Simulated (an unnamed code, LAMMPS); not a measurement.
# Settings and their price: glassy 67P2O5-33MgO (mol %) (80 atoms)

Density of this cell: 2.73 g/cm³. The cell holds 80 atoms: 20 P, 5 Mg and 55 O. Cell: a = 9.952 Å, b = 9.952 Å, c = 9.952 Å, α = 90.0°, β = 90.0°, γ = 90.0°. 80 atoms (20 P, 5 Mg, 55 O) placed at random at 2.73 g/cm³, melted at 4000 K for 10 ps at fixed volume with the Morse and Coulomb pair potential with partial charges (Pedone, Malavasi, Menziani, Cormack and Segre, J. Phys. Chem. B 110, 11780 (2006)). Quenched from 4000 K to 300 K at 25 K/ps and fixed volume, held 5 ps.

Geometry: as built.

Reference run: Kohn-Sham DFT, PBE, PAW (set soft_2), plane waves (unnamed code), cutoff 420 eV, Γ point, fermi-dirac smearing of 0.05 eV.

```
r.m.s. force component                           : 1.541 eV/Å
pressure                                         : 3.464 GPa
gap (highest filled to lowest empty level) : 1.863 eV
SCF cycles                                       : 10
time                                             : 18 s on 4 threads of Arm Neoverse V1, shared host
```

Q: Estimate how much each variant changes the results, and its time and memory.
- functional r2SCAN (500 eV)
- cutoff 500 eV
- functional PBE0
- functional HSE06

Differences are against the plane-wave reference (Kohn-Sham DFT, PBE, PAW (set soft_2), plane waves), whose r.m.s. force component is 1.54 eV/Å. Energies are set beside the reference only for runs with its functional, potentials and electron count. The program adds a Pulay correction for the finite basis to its stress, so pressure follows the cutoff otherwise than in a code without one. Times are for 4 threads of Arm Neoverse V1, shared host. The reference's time includes ELF and grids, which some other runs skip.

```
                       run  Δ force, r.m.s. (meV/Å)  share of r.m.s. force (%)  Δ energy (meV/atom)  Δ pressure (GPa)  Δ gap (eV)  cycles     time  host memory (GiB)
                 reference                        -                          -                    -                 -           -      10     18 s                1.2
functional r2SCAN (500 eV)                      237                       15.4                    -             -6.15       0.638      10     43 s                2.5
             cutoff 500 eV                     1.07                     0.0694                -3.48            0.0196       0.001      10     20 s                1.4
           functional PBE0                      329                       21.3                    -             -6.84        2.59      18  3.3 min                2.7
          functional HSE06                      325                       21.1                    -             -6.75        1.80      17  3.4 min                2.7
```

Among the changes of functional, dispersion, potentials or spin set against this reference, functional PBE0 moves the forces most, by 329 meV/Å r.m.s. (21 %). The setting cutoff 500 eV changes forces by 1.1 meV/Å r.m.s. The gap changes by +2.59 eV with PBE0. 

[Logs are printed without paths, hosts, clocks, repeated set-up lines and the standing remarks that a program may print on its own settings, such as how far it seeks lower states.]

[Hosts, paths, dates, database ids (printed as entryN), source tags and the programs' standing remarks are cut or masked in the printed files.]
